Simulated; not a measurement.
## Y_Al (+1) in a 72-atom cell of AlN (P6_3mc)

Aim: the structure, spin and electronic states of Y_Al in AlN (P6_3mc) with charge +1. The model is a cell of 72 host atoms with 1 Al taken out and 1 Y put in.

Calculated with an electronic-structure code; plane-wave PAW DFT, r2SCAN; relaxation and single points of a defect supercell at fixed charge in a uniform background.

**1. The starting structure**

The cell holds 72 atoms: 35 Al, 36 N and 1 Y. Cell: a = 9.320 Å, b = 9.320 Å, c = 9.956 Å, α = 90.0°, β = 90.0°, γ = 120.0°. It derives from AlN (space group P6_3mc). Nearest the centre at fractional (0.444, 0.556, 0.500): Y34 at 0.00 Å, N11 at 1.89 Å, N43 at 1.89 Å, N35 at 1.89 Å, N40 at 1.90 Å, Al9 at 3.07 Å, Al13 at 3.07 Å, Al41 at 3.07 Å. The cell carries charge +1.

Structure file:

```xyz
72
Lattice="9.3196 0.0000 0.0000 -4.6598 8.0710 0.0000 0.0000 0.0000 9.9565" Properties=species:S:1:pos:R:3 pbc="T T T"
Al    1.5533    0.8968    2.4852
Al    0.0000    1.7936    4.9743
N     1.5533    0.8968    4.3848
N     0.0000    1.7936    1.8957
Al    1.5533    0.8968    7.4634
Al    0.0000    1.7936    9.9525
N     1.5533    0.8968    9.3631
N     0.0000    1.7936    6.8739
Al    0.0000    3.5871    2.4852
Al   -1.5533    4.4839    4.9743
N     0.0000    3.5871    4.3848
N    -1.5533    4.4839    1.8957
Al    0.0000    3.5871    7.4634
Al   -1.5533    4.4839    9.9525
N     0.0000    3.5871    9.3631
N    -1.5533    4.4839    6.8739
Al   -1.5533    6.2774    2.4852
Al   -3.1065    7.1742    4.9743
N    -1.5533    6.2774    4.3848
N    -3.1065    7.1742    1.8957
Al   -1.5533    6.2774    7.4634
Al   -3.1065    7.1742    9.9525
N    -1.5533    6.2774    9.3631
N    -3.1065    7.1742    6.8739
Al    4.6598    0.8968    2.4852
Al    3.1065    1.7936    4.9743
N     4.6598    0.8968    4.3848
N     3.1065    1.7936    1.8957
Al    4.6598    0.8968    7.4634
Al    3.1065    1.7936    9.9525
N     4.6598    0.8968    9.3631
N     3.1065    1.7936    6.8739
Al    3.1065    3.5871    2.4852
Y     1.5533    4.4839    4.9743
N     3.1065    3.5871    4.3848
N     1.5533    4.4839    1.8957
Al    3.1065    3.5871    7.4634
Al    1.5533    4.4839    9.9525
N     3.1065    3.5871    9.3631
N     1.5533    4.4839    6.8739
Al    1.5533    6.2774    2.4852
Al    0.0000    7.1742    4.9743
N     1.5533    6.2774    4.3848
N     0.0000    7.1742    1.8957
Al    1.5533    6.2774    7.4634
Al    0.0000    7.1742    9.9525
N     1.5533    6.2774    9.3631
N     0.0000    7.1742    6.8739
Al    7.7663    0.8968    2.4852
Al    6.2130    1.7936    4.9743
N     7.7663    0.8968    4.3848
N     6.2130    1.7936    1.8957
Al    7.7663    0.8968    7.4634
Al    6.2130    1.7936    9.9525
N     7.7663    0.8968    9.3631
N     6.2130    1.7936    6.8739
Al    6.2130    3.5871    2.4852
Al    4.6598    4.4839    4.9743
N     6.2130    3.5871    4.3848
N     4.6598    4.4839    1.8957
Al    6.2130    3.5871    7.4634
Al    4.6598    4.4839    9.9525
N     6.2130    3.5871    9.3631
N     4.6598    4.4839    6.8739
Al    4.6598    6.2774    2.4852
Al    3.1065    7.1742    4.9743
N     4.6598    6.2774    4.3848
N     3.1065    7.1742    1.8957
Al    4.6598    6.2774    7.4634
Al    3.1065    7.1742    9.9525
N     4.6598    6.2774    9.3631
N     3.1065    7.1742    6.8739
```

The host's dielectric constants go in as inputs: (4.49, 4.49, 4.72) for the electrons alone, (8.15, 8.15, 9.65) with the ions, computed on the host (DFPT, PBEsol, on the r2SCAN cell), and a cell off the functional's own equilibrium shifts the ionic part.

The cell's shortest repeat is 9.3 Å.

The run is spin-polarised, with the moment locked to 1 μB.

**2. Relaxing the atoms, r2SCAN**

Random displacements of about 0.05 Å break the site symmetry at the start, so that the relaxation can reach a distorted minimum if there is one. Forces are taken at one point at (¼, ¼, ¼). The cell holds 1 electron fewer than the neutral one, with a uniform background that keeps it neutral on the whole. The electron count is odd, so at least one spin is unpaired; this run locks the moment at 1 μB.

Input file qp1_M1.relax/input.yaml:

```yaml
crystal:
  lattice:
    - [3.10652185, 3.0e-08, 0.0]
    - [-1.55326095, 2.69032682, 0.0]
    - [0.0, 0.0, 4.97823886]
  atoms:
    - { symbol: Al, position: [0.66666667, 0.33333333, 0.49920333] }
    - { symbol: Al, position: [0.33333333, 0.66666667, 0.99920333] }
    - { symbol: "N", position: [0.66666667, 0.33333333, 0.88079667] }
    - { symbol: "N", position: [0.33333333, 0.66666667, 0.38079667] }
  supercell: [3, 3, 2]
  defects: [{ substitution: { at: 33, symbol: "Y" } }]
total_charge: 1
basis:
  ecutwfc: 500
  xc_grid: 2
hamiltonian:
  xc: r2scan
  pseudopotentials: { kind: paw, paw: { folder: soft_1 } }
kpoints:
  mp_grid: { grid: [1, 1, 1], shift: [0.25, 0.25, 0.25] }
magnetization:
  spin_polarized: true
  initial_magnetization: 1
  spin_locking: { lock_magnetization: hard }
scf:
  occupations: { method: fixed }
  max_iter: 60
output:
  forces: true
  charged_corrections: { epsilon: [4.49, 4.49, 4.72], static_epsilon: [8.15, 8.15, 9.65] }
relax:
  f_tol: 0.02
  max_steps: 80
  random_displacement: { amplitude: 0.05, seed: 882 }
checkpoint:
  write: "../qp1_M1.relax.run"
  compress: false
  write_wavefunctions: true
  write_every: 100000
```

Started as:

```
dft run input.yaml --threads 4 --pin off --max-ram 7536MiB --backend cpu --events-out ev --progress --plain --runs-dir out
```

Numbers of over 12 decimals in the logs are rounded to 6 here.

Output:

```text
[... repeated set-up lines and file paths are left out, and long positions are rounded to six places ...]
Warning: This run holds its total moment fixed (magnetization.spin_locking.lock_magnetization: hard) and mixes its density by anderson or broyden (scf.mixing.algorithm, typed or taken by auto). [...]
Engine: dft, aarch64-unknown-linux-gnu
Pseudopotentials: kind: paw
Pseudopotential: Al, paw, valence charge 3, recommended cutoff 500 eV (meta_gga), soft_1/Al.paw
Pseudopotential: N, paw, valence charge 5, recommended cutoff 500 eV (meta_gga), soft_1/N.paw
Pseudopotential: Y, paw, valence charge 11, recommended cutoff 500 eV (meta_gga), soft_1/Y.paw
Functional definition: r2SCAN
  parameter k0 = 0.174
  parameter k1 = 0.065
  parameter a1 = 4.9479
  exchange = r2scan_x(k0 = k0, k1 = k1, a1 = a1)
  correlation = r2scan_c
Crystal: 72 atoms, lattice volume = 748.907 Å³
Basis set: ecut = 500 eV, 18913 PW (Γ), exchange–correlation on 144×144×150 points (8 copies of the dense FFT grid, shifted against one another)
Bands: 220, of which v1, the nominal top of the filled ones, is band 148 counted from 1 (147 counted from 0)
Symmetry: 1 space group operations
k-points: 1
Non-local potential: Al, projectors of the file, l = 0: 2, l = 1: 2, l = 2: 1
Non-local potential: N, projectors of the file, l = 0: 2, l = 1: 2, l = 2: 1
Non-local potential: Y, projectors of the file, l = 0: 3, l = 1: 2, l = 2: 2, l = 3: 1
PAW form: soft (Blöchl's): semilocal exchange-correlation on the pseudo side does not see the compensation charge
PAW frozen core: Al, regenerated for the run's functional (the file was generated under x = pbe(κ = 0.804, μ = 0.219515), c = pbe(β = 0.066725))
PAW frozen core: N, regenerated for the run's functional (the file was generated under x = pbe(κ = 0.804, μ = 0.219515), c = pbe(β = 0.066725))
PAW frozen core: Y, regenerated for the run's functional (the file was generated under x = pbe(κ = 0.804, μ = 0.219515), c = pbe(β = 0.066725))
PAW one-centre angular grid: Al, 302 points (default); XC on 160 Gauss nodes
PAW one-centre angular grid: N, 302 points (default); XC on 160 Gauss nodes
PAW one-centre angular grid: Y, 590 points (default); XC on 160 Gauss nodes
Initial density: superposition of atomic densities (chi_scale 0.1, normalization cell, long waves kept (reshape's long-wave potential 0.25 eV rms))
Starting moments: Σ|m| = 1 μB on 72 of 72 sites
Initial wavefunctions: pseudopotential atomic-orbital guess
Functional: x = r2scan, c = r2scan; τ floored in thin density (d = 2e-4 eV/Å³)
SCF iter   1: F=—  HF=-36789.850381 eV  |F-HF|=—  |Δ(HF+E_count)|=         —  Δρ=6.97e-2 (↑6.97e-2 ↓6.86e-2)  dr2=1.88e2  dr2_τ=5.09e0  dr2_m=4.70e-2  M=1.000 μB ∫|m|=1.006 μB  β_m=1.20  ethr=3.10e-3  ⟨swp⟩=5.0  Hψ=1426  notcnv=0  defer=134
preconditioner: auto → Resta (q_TF=auto, 2.336 Å⁻¹)  ε∞=3.4  [insulator: Δε(μ)=0.067 eV  Ē_g=14.962 eV  n_scr=162 (ndim 8)  ℏωp=23.0 eV  f_vac=0.000  ε∞_Penn≈3.4]
spin=Collinear: Resta preconditioning applied to the charge; magnetization (m = ρ↑ − ρ↓) channel mixes plain (no charge-response kernel on spin).
SCF iter   2: F=—  HF=-36751.773207 eV  |F-HF|=—  |Δ(HF+E_count)|=    3.81e1  Δρ=3.64e-2 (↑3.64e-2 ↓3.61e-2)  dr2=5.52e1  dr2_τ=3.87e-1  dr2_m=3.52e-3  M=1.000 μB ∫|m|=1.147 μB  β_m=1.20  ethr=3.10e-3  ⟨swp⟩=3.0  Hψ=768  notcnv=0  defer=137  κ⁻¹=1.0e0(r=1)
SCF iter   3: F=—  HF=-36744.664984 eV  |F-HF|=—  |Δ(HF+E_count)|=    7.11e0  Δρ=1.95e-2 (↑1.77e-2 ↓1.95e-2)  dr2=6.57e0  dr2_τ=9.11e-2  dr2_m=1.38e-1  M=1.000 μB ∫|m|=1.278 μB  β_m=1.20  ethr=3.10e-3  ⟨swp⟩=4.0  Hψ=1099  notcnv=0  defer=134  κ⁻¹=8.5e-2(r=2)
SCF iter   4: F=—  HF=-36745.206064 eV  |F-HF|=—  |Δ(HF+E_count)|=   5.41e-1  Δρ=1.30e-2 (↑1.30e-2 ↓1.30e-2)  dr2=2.75e0  dr2_τ=3.83e-2  dr2_m=6.01e-3  M=1.000 μB ∫|m|=1.182 μB  β_m=1.20  ethr=2.23e-3  ⟨swp⟩=2.0  Hψ=426  notcnv=0  defer=141  κ⁻¹=1.2e-2(r=3)
SCF iter   5: F=—  HF=-36745.440281 eV  |F-HF|=—  |Δ(HF+E_count)|=   2.34e-1  Δρ=6.98e-3 (↑5.14e-3 ↓6.98e-3)  dr2=7.77e-1  dr2_τ=1.12e-2  dr2_m=3.53e-2  M=1.000 μB ∫|m|=1.182 μB  β_m=1.20  ethr=9.33e-4  ⟨swp⟩=2.5  Hψ=538  notcnv=0  defer=139  κ⁻¹=2.5e-3(r=4)
SCF iter   6: F=—  HF=-36745.447452 eV  |F-HF|=—  |Δ(HF+E_count)|=   7.17e-3  Δρ=3.69e-3 (↑3.46e-3 ↓3.69e-3)  dr2=2.73e-1  dr2_τ=3.52e-3  dr2_m=3.02e-3  M=1.000 μB ∫|m|=1.150 μB  β_m=1.20  ethr=2.63e-4  ⟨swp⟩=2.0  Hψ=642  notcnv=0  defer=141  κ⁻¹=2.2e-3(r=5)
SCF iter   7: F=—  HF=-36745.494760 eV  |F-HF|=—  |Δ(HF+E_count)|=   4.73e-2  Δρ=6.55e-3 (↑1.39e-3 ↓6.55e-3)  dr2=5.20e-1  dr2_τ=1.08e-2  dr2_m=7.85e-2  M=1.000 μB ∫|m|=1.158 μB  β_m=1.20  ethr=9.26e-5  ⟨swp⟩=3.0  Hψ=572  notcnv=0  defer=141  κ⁻¹=3.4e-4(r=6)
SCF iter   8: F=—  HF=-36745.489516 eV  |F-HF|=—  |Δ(HF+E_count)|=   5.24e-3  Δρ=2.58e-3 (↑9.79e-4 ↓2.58e-3)  dr2=9.38e-2  dr2_τ=1.55e-3  dr2_m=9.66e-3  M=1.000 μB ∫|m|=1.143 μB  β_m=1.20  ethr=9.26e-5  ⟨swp⟩=2.0  Hψ=570  notcnv=0  defer=141  κ⁻¹=1.1e-4(r=7)
SCF iter   9: F=—  HF=-36745.487939 eV  |F-HF|=—  |Δ(HF+E_count)|=   1.58e-3  Δρ=9.59e-4 (↑5.74e-4 ↓9.59e-4)  dr2=1.23e-2  dr2_τ=3.93e-4  dr2_m=1.68e-3  M=1.000 μB ∫|m|=1.144 μB  β_m=1.20  ethr=3.18e-5  ⟨swp⟩=3.0  Hψ=611  notcnv=0  defer=141  κ⁻¹=5.9e-5(r=8)
SCF iter  10: F=—  HF=-36745.489967 eV  |F-HF|=—  |Δ(HF+E_count)|=   2.03e-3  Δρ=5.89e-4 (↑3.44e-4 ↓5.89e-4)  dr2=4.73e-3  dr2_τ=9.80e-5  dr2_m=4.84e-4  M=1.000 μB ∫|m|=1.142 μB  β_m=1.20  ethr=4.18e-6  ⟨swp⟩=2.0  Hψ=534  notcnv=0  defer=141  κ⁻¹=2.7e-5(r=8)
SCF iter  11: F=—  HF=-36745.489592 eV  |F-HF|=—  |Δ(HF+E_count)|=   3.75e-4  Δρ=2.43e-4 (↑2.35e-4 ↓2.43e-4)  dr2=9.32e-4  dr2_τ=1.66e-5  dr2_m=1.24e-5  M=1.000 μB ∫|m|=1.142 μB  β_m=1.20  ethr=1.60e-6  ⟨swp⟩=2.0  Hψ=733  notcnv=0  defer=140  κ⁻¹=1.6e-4(r=8)
SCF iter  12: F=—  HF=-36745.489779 eV  |F-HF|=—  |Δ(HF+E_count)|=   1.87e-4  Δρ=1.48e-4 (↑1.15e-4 ↓1.48e-4)  dr2=3.04e-4  dr2_τ=6.18e-6  dr2_m=2.37e-5  M=1.000 μB ∫|m|=1.142 μB  β_m=1.20  ethr=3.16e-7  ⟨swp⟩=2.0  Hψ=606  notcnv=0  defer=141  κ⁻¹=2.8e-5(r=8)
SCF iter  13: F=—  HF=-36745.489849 eV  |F-HF|=—  |Δ(HF+E_count)|=   7.05e-5  Δρ=4.62e-5 (↑3.75e-5 ↓4.62e-5)  dr2=4.72e-5  dr2_τ=5.50e-7  dr2_m=1.58e-6  M=1.000 μB ∫|m|=1.142 μB  β_m=1.20  ethr=1.03e-7  ⟨swp⟩=2.0  Hψ=606  notcnv=0  defer=141  κ⁻¹=1.4e-5(r=8)
SCF iter  14: F=—  HF=-36745.489855 eV  |F-HF|=—  |Δ(HF+E_count)|=   5.97e-6  Δρ=3.77e-5 (↑1.87e-5 ↓3.77e-5)  dr2=2.37e-5  dr2_τ=3.75e-7  dr2_m=2.12e-6  M=1.000 μB ∫|m|=1.142 μB  β_m=1.20  ethr=1.60e-8  ⟨swp⟩=2.0  Hψ=604  notcnv=0  defer=141  κ⁻¹=4.7e-6(r=8)
[...]
SCF iter   4: F=—  HF=-36751.369077 eV  |F-HF|=—  |Δ(HF+E_count)|=   5.28e-4  Δρ=4.52e-5 (↑3.75e-5 ↓4.52e-5)  dr2=4.13e-5  dr2_τ=3.94e-7  dr2_m=1.00e-6  M=1.000 μB ∫|m|=1.151 μB  β_m=1.20  ethr=2.29e-8  ⟨swp⟩=2.0  Hψ=492  notcnv=0  defer=132  κ⁻¹=1.2e-2(r=3)
SCF iter   5: F=—  HF=-36751.369076 eV  |F-HF|=—  |Δ(HF+E_count)|=   1.26e-6  Δρ=3.17e-5 (↑2.13e-5 ↓3.17e-5)  dr2=1.41e-5  dr2_τ=3.42e-7  dr2_m=1.42e-6  M=1.000 μB ∫|m|=1.151 μB  β_m=1.20  ethr=1.40e-8  ⟨swp⟩=2.0  Hψ=601  notcnv=0  defer=132  κ⁻¹=5.4e-3(r=4)
SCF iter   6: F=—  HF=-36751.369077 eV  |F-HF|=—  |Δ(HF+E_count)|=   1.21e-6  Δρ=1.05e-5 (↑7.45e-6 ↓1.05e-5)  dr2=1.69e-6  dr2_τ=2.64e-8  dr2_m=9.89e-8  M=1.000 μB ∫|m|=1.151 μB  β_m=1.20  ethr=4.77e-9  ⟨swp⟩=2.0  Hψ=603  notcnv=0  defer=132  κ⁻¹=7.7e-4(r=5)
SCF iter   7: F=—  HF=-36751.369077 eV  |F-HF|=—  |Δ(HF+E_count)|=   1.95e-7  Δρ=4.55e-6 (↑4.55e-6 ↓4.45e-6)  dr2=3.83e-7  dr2_τ=5.70e-9  dr2_m=5.63e-9  M=1.000 μB ∫|m|=1.151 μB  β_m=1.20  ethr=5.71e-10  ⟨swp⟩=2.0  Hψ=600  notcnv=0  defer=132  κ⁻¹=4.2e-4(r=6)
SCF iter   8: F=—  HF=-36751.369077 eV  |F-HF|=—  |Δ(HF+E_count)|=   1.07e-7  Δρ=2.56e-6 (↑2.06e-6 ↓2.56e-6)  dr2=1.11e-7  dr2_τ=1.79e-9  dr2_m=5.93e-9  M=1.000 μB ∫|m|=1.151 μB  β_m=1.20  ethr=1.30e-10  ⟨swp⟩=2.0  Hψ=602  notcnv=0  defer=132  κ⁻¹=6.5e-5(r=7)
SCF iter   9: F=-36751.369077 eV  HF=-36751.369077 eV  |F-HF|=6.16e-9  |Δ(HF+E_count)|=   2.08e-8  Δρ=1.29e-6 (↑1.21e-6 ↓1.29e-6)  dr2=3.13e-8  dr2_τ=4.98e-10  dr2_m=6.24e-10  M=1.000 μB ∫|m|=1.151 μB  ethr=3.39e-11  ⟨swp⟩=3.0  Hψ=1037  notcnv=0
SCF 14 converged in 9 iterations: F = -36751.369077 eV  dr2 = 3.13e-8
relax step  14: F+E_penalty+E_count = -36751.36907735 eV  Δ(F+E_penalty+E_count) = -1.961e-4 eV  max|allowed force component| = 1.427e-2 eV/Å  Δτ_max = 0.0043 Å  (9 SCF iters, accepted)
NSCF: frozen V_eff on 1 k-points
the band table was solved once a step of the walk had ended and its energy, with any forces and stress, was formed, with the checks that follow a solve (2391 applications of the Hamiltonian). They found nothing against the state; [...]
iter 1 solved again at ethr=1.06e-11 eV; its pass at ethr=3.10e-3 eV (dr2=3.13e-8 eV) is discarded
SCF iter   1: F=—  HF=-36751.369077 eV  |F-HF|=—  |Δ(HF+E_count)|=         —  Δρ=1.29e-6 (↑1.21e-6 ↓1.29e-6)  dr2=3.13e-8  dr2_τ=4.97e-10  dr2_m=6.25e-10  M=1.000 μB ∫|m|=1.151 μB  β_m=1.20  ethr=1.06e-11  ⟨swp⟩=1.0  Hψ=1220  notcnv=0
SCF iter   2: F=-36751.369077 eV  HF=-36751.369077 eV  |F-HF|=6.45e-9  |Δ(HF+E_count)|=   5.74e-9  Δρ=9.22e-7 (↑8.84e-7 ↓9.22e-7)  dr2=1.55e-8  dr2_τ=2.07e-10  dr2_m=8.24e-11  M=1.000 μB ∫|m|=1.151 μB  ethr=1.06e-11  ⟨swp⟩=2.0  Hψ=743  notcnv=0
SCF 15 converged in 2 iterations: F = -36751.369077 eV  dr2 = 1.55e-8
NSCF: frozen V_eff on 1 k-points
the band table was solved once a step of the walk had ended and its energy, with any forces and stress, was formed, with the checks that follow a solve (1549 applications of the Hamiltonian). They found nothing against the state; [...]
SCF converged after 2 iterations
Stability not checked: this state was not tested for a lower state beside it, because the mixer in use, unlike msr1, does not test its closes by its own steps (another_mixer; see scf.mixing.algorithm and scf.lower_state_search)
Magnetization: 1.0000 μB (148.0000 up, 147.0000 down)
Absolute magnetization: 1.1528 μB (∫|ρ↑−ρ↓|, with the PAW one-centre terms)
Spin contamination: 0.0050 ħ² per cell (⟨S²⟩ above its minimum at these occupations)
Per-site moments (μB) at R_I (Å): [(-0.000105387, 0.773949), (0.000191631, 0.763038), (0.00440169, 0.774879), [... 69 left out ...]
Free energy (F): -36751.369077 eV
Harris-Foulkes:  -36751.369077 eV  (|F-HF|=6.45e-9)
Internal energy: -36751.369077 eV  (E = F + TS)
E sigma→0 (E₀):  -36751.369077 eV
Fermi energy:    7.022626 (↑ 6.978965, ↓ 7.022626) eV
--- Per-component energies (eV) ---
  E_band       = 339.290254
  E_kinetic    = 5975.406700
  E_local      = -8198.643203  (includes V_loc(G=0)·N_el)
  E_nonlocal   = 1589.910612
  E_hartree    = 3045.077625
  E_xc         = -3602.380417
  E_vxc        = -4438.226329  (∫ρ·V_xc dr)
  E_paw        = -24136.648410  (= ΣΔE_a)
  E_vpaw       = -916.602453  (= ΣTr[D̂ρ^β])
  E_aug_tail   = 0.000329  (compensation charges beyond the density's cutoff)
  E_vtau       = 237.289469  (kinetic-family band-sum trace: ∫τ·v_τ [+ j·A + Jᵃ·Aᵃ] dr)
  E_ewald      = -11420.770245
  E_core_change = -3.322069  (= ΣΔE_core)
  E_smearing   = -0.000000  (= −TS)
  E_closure    = -0.000000  (closes the sum)
  E_deformation_potential = 17.618895  (in the stress; not in F)
  Σ components = -36751.369077   (vs F -36751.369077, Δ=0.00e0)
--- Forces (eV/Å), atoms counted from 1 ---
  atom   1  Al     0.00302466     0.00092018    -0.00026940
  atom   2  Al     0.00417971    -0.00485997     0.00192080
  [... 6 atoms left out ...]
  atom   9  Al     0.00261463     0.00120991    -0.00750965
  [... 1 atom left out ...]
  atom  11  N      0.00254859    -0.00180446    -0.00075880
  [... 1 atom left out ...]
  atom  13  Al     0.00406514    -0.00017984     0.00376655
  [... 20 atoms left out ...]
  atom  34  Y      0.00698695    -0.00654121     0.00105537
  atom  35  N     -0.00130302     0.00940686    -0.00041523
  [... 1 atom left out ...]
  atom  37  Al    -0.00095373     0.00289957    -0.00463753
  [... 2 atoms left out ...]
  atom  40  N     -0.00170307     0.00137687    -0.00475236
  atom  41  Al     0.00066061    -0.00534212    -0.00222172
  [... 1 atom left out ...]
  atom  43  N      0.00792338     0.00693384    -0.00411502
  [... 1 atom left out ...]
  atom  45  Al     0.00237620    -0.00411237    -0.00260424
  [... 27 atoms left out ...]
  max |Σ_I F_I| component: 1.35e-2 eV/Å
--- Charged-cell corrections in eV (Makov–Payne, q = +1.000 e, ε = [8.150, 8.150, 9.650]) ---
  F (periodic)     = -36751.369077  (uncorrected; the corrections below are reported, never added to it)
  E_corr1          = +0.262777  (monopole, q²α_M/2ε̄L, of the cell on which ε is isotropic)
  F Makov-Payne    = -36751.106300  (F + E_corr1; no measured alignment; for a localised charge, not one spread in a band: unchecked)
  no potential alignment in this run, which stands beside a crystal: run the host's input off dft write-host-input, and read the two finished runs by dft place-levels (neither reads a slab, a wire or a sheet, whose cell leaves a vacuum)
--- Band table (eV) ---
  k-point 0 ↑: bands = ["-33.9746", "-14.0100", "-13.8681", "-13.6915", [... 212 left out ...] "18.0908", "18.1115", "18.1311", "18.2976"]
  k-point 0 ↓: bands = ["-33.9241", "-13.8770", "-13.8100", "-13.6625", [... 212 left out ...] "18.1022", "18.1250", "18.1546", "18.3160"]
--- Relaxed structure (14 steps of the walk, 13 accepted, 0 SCFs on fresh bases) ---
  F+E_penalty+E_count = -36751.36907735 eV   max|allowed force component| = 1.427e-2 eV/Å
  atoms:
    - { symbol: Al, position: [0.221905, 0.111342, 0.248744] }
    - { symbol: Al, position: [0.105081, 0.218734, 0.501046] }
    [... 6 atoms left out ...]
    - { symbol: Al, position: [0.214217, 0.441206, 0.243512] }
    [... 1 atom left out ...]
    - { symbol: N, position: [0.193577, 0.432371, 0.432038] }
    [... 1 atom left out ...]
    - { symbol: Al, position: [0.221016, 0.444678, 0.755675] }
    [... 20 atoms left out ...]
    - { symbol: Y, position: [0.450123, 0.550571, 0.486690] }
    - { symbol: N, position: [0.578949, 0.421547, 0.427721] }
    [... 1 atom left out ...]
    - { symbol: Al, position: [0.556599, 0.444111, 0.757576] }
    [... 2 atoms left out ...]
    - { symbol: N, position: [0.445146, 0.555628, 0.707634] }
    - { symbol: Al, position: [0.559429, 0.786563, 0.243576] }
    [... 1 atom left out ...]
    - { symbol: N, position: [0.568267, 0.807023, 0.432100] }
    [... 1 atom left out ...]
    - { symbol: Al, position: [0.556088, 0.779749, 0.755681] }
    [... 27 atoms left out ...]
```

It took 8.3 min on 4 threads of Arm Neoverse V1, shared host; peak memory 2.7 GiB; 33 min of CPU time.

Relaxation path:

| step | energy less that of the first step (eV) | largest force component (eV/Å) |
| --- | --- | --- |
| 1 | 0.0000 | 8.1712 |
| 2 | -4.4842 | 2.6860 |
| 3 | -5.7637 | 0.2939 |
| 4 | -5.7773 | 0.7023 |
| 5 | -5.8235 | 0.1509 |
| 6 | -5.8346 | 0.0931 |
| 7 | -5.8415 | 0.0957 |
| 8 | -5.8544 | 0.1734 |
| 9 | -5.8601 | 0.2260 |
| 10 | -5.8243 | 0.3389 |
| 11 | -5.8748 | 0.1555 |
| 12 | -5.8773 | 0.0977 |
| 13 | -5.8790 | 0.0249 |
| 14 | -5.8792 | 0.0143 |

Relaxation step 10 was tried and not accepted.

The atoms that moved most (Å, from the sites as typed, ahead of the random displacement, the mean shift of all atoms taken out):

| atom | dx | dy | dz | length |
| --- | --- | --- | --- | --- |
| N35 | 0.322 | -0.187 | -0.124 | 0.393 |
| N11 | -0.213 | -0.100 | -0.081 | 0.249 |
| N43 | -0.020 | 0.234 | -0.081 | 0.248 |
| N40 | 0.004 | -0.002 | 0.174 | 0.174 |
| Al33 | 0.073 | -0.042 | -0.128 | 0.153 |
| Y34 | 0.074 | -0.043 | -0.126 | 0.153 |
| Al58 | 0.097 | 0.019 | 0.034 | 0.104 |
| Al26 | 0.029 | -0.094 | 0.035 | 0.104 |

The largest force component ends at 0.0143 eV/Å, within the tolerance of 0.02 eV/Å. The energy fell by 5.88 eV, counted from the randomly displaced start.

Neighbours of Y34 at the end:

| atom | distance (Å) |
| --- | --- |
| N43 | 2.142 |
| N11 | 2.143 |
| N35 | 2.162 |
| N40 | 2.201 |
| N36 | 2.851 |
| Al33 | 3.069 |
| Al41 | 3.081 |
| Al9 | 3.081 |
| Al26 | 3.133 |
| Al58 | 3.134 |

(Part 1 of 2 ends here.)

[Logs are printed without paths, hosts, clocks, repeated set-up lines and the standing remarks that a program may print on its own settings, such as how far it seeks lower states.]

[Hosts, paths, dates, database ids (printed as entryN), source tags and the programs' standing remarks are cut or masked in the printed files.]

[A defect's name tells the site on which it was built; relaxed atoms can leave that site.]

[For some hosts the program warned that the k-mesh of the response run may be too coarse for force constants and the static dielectric constant; such warnings are not shown here.]
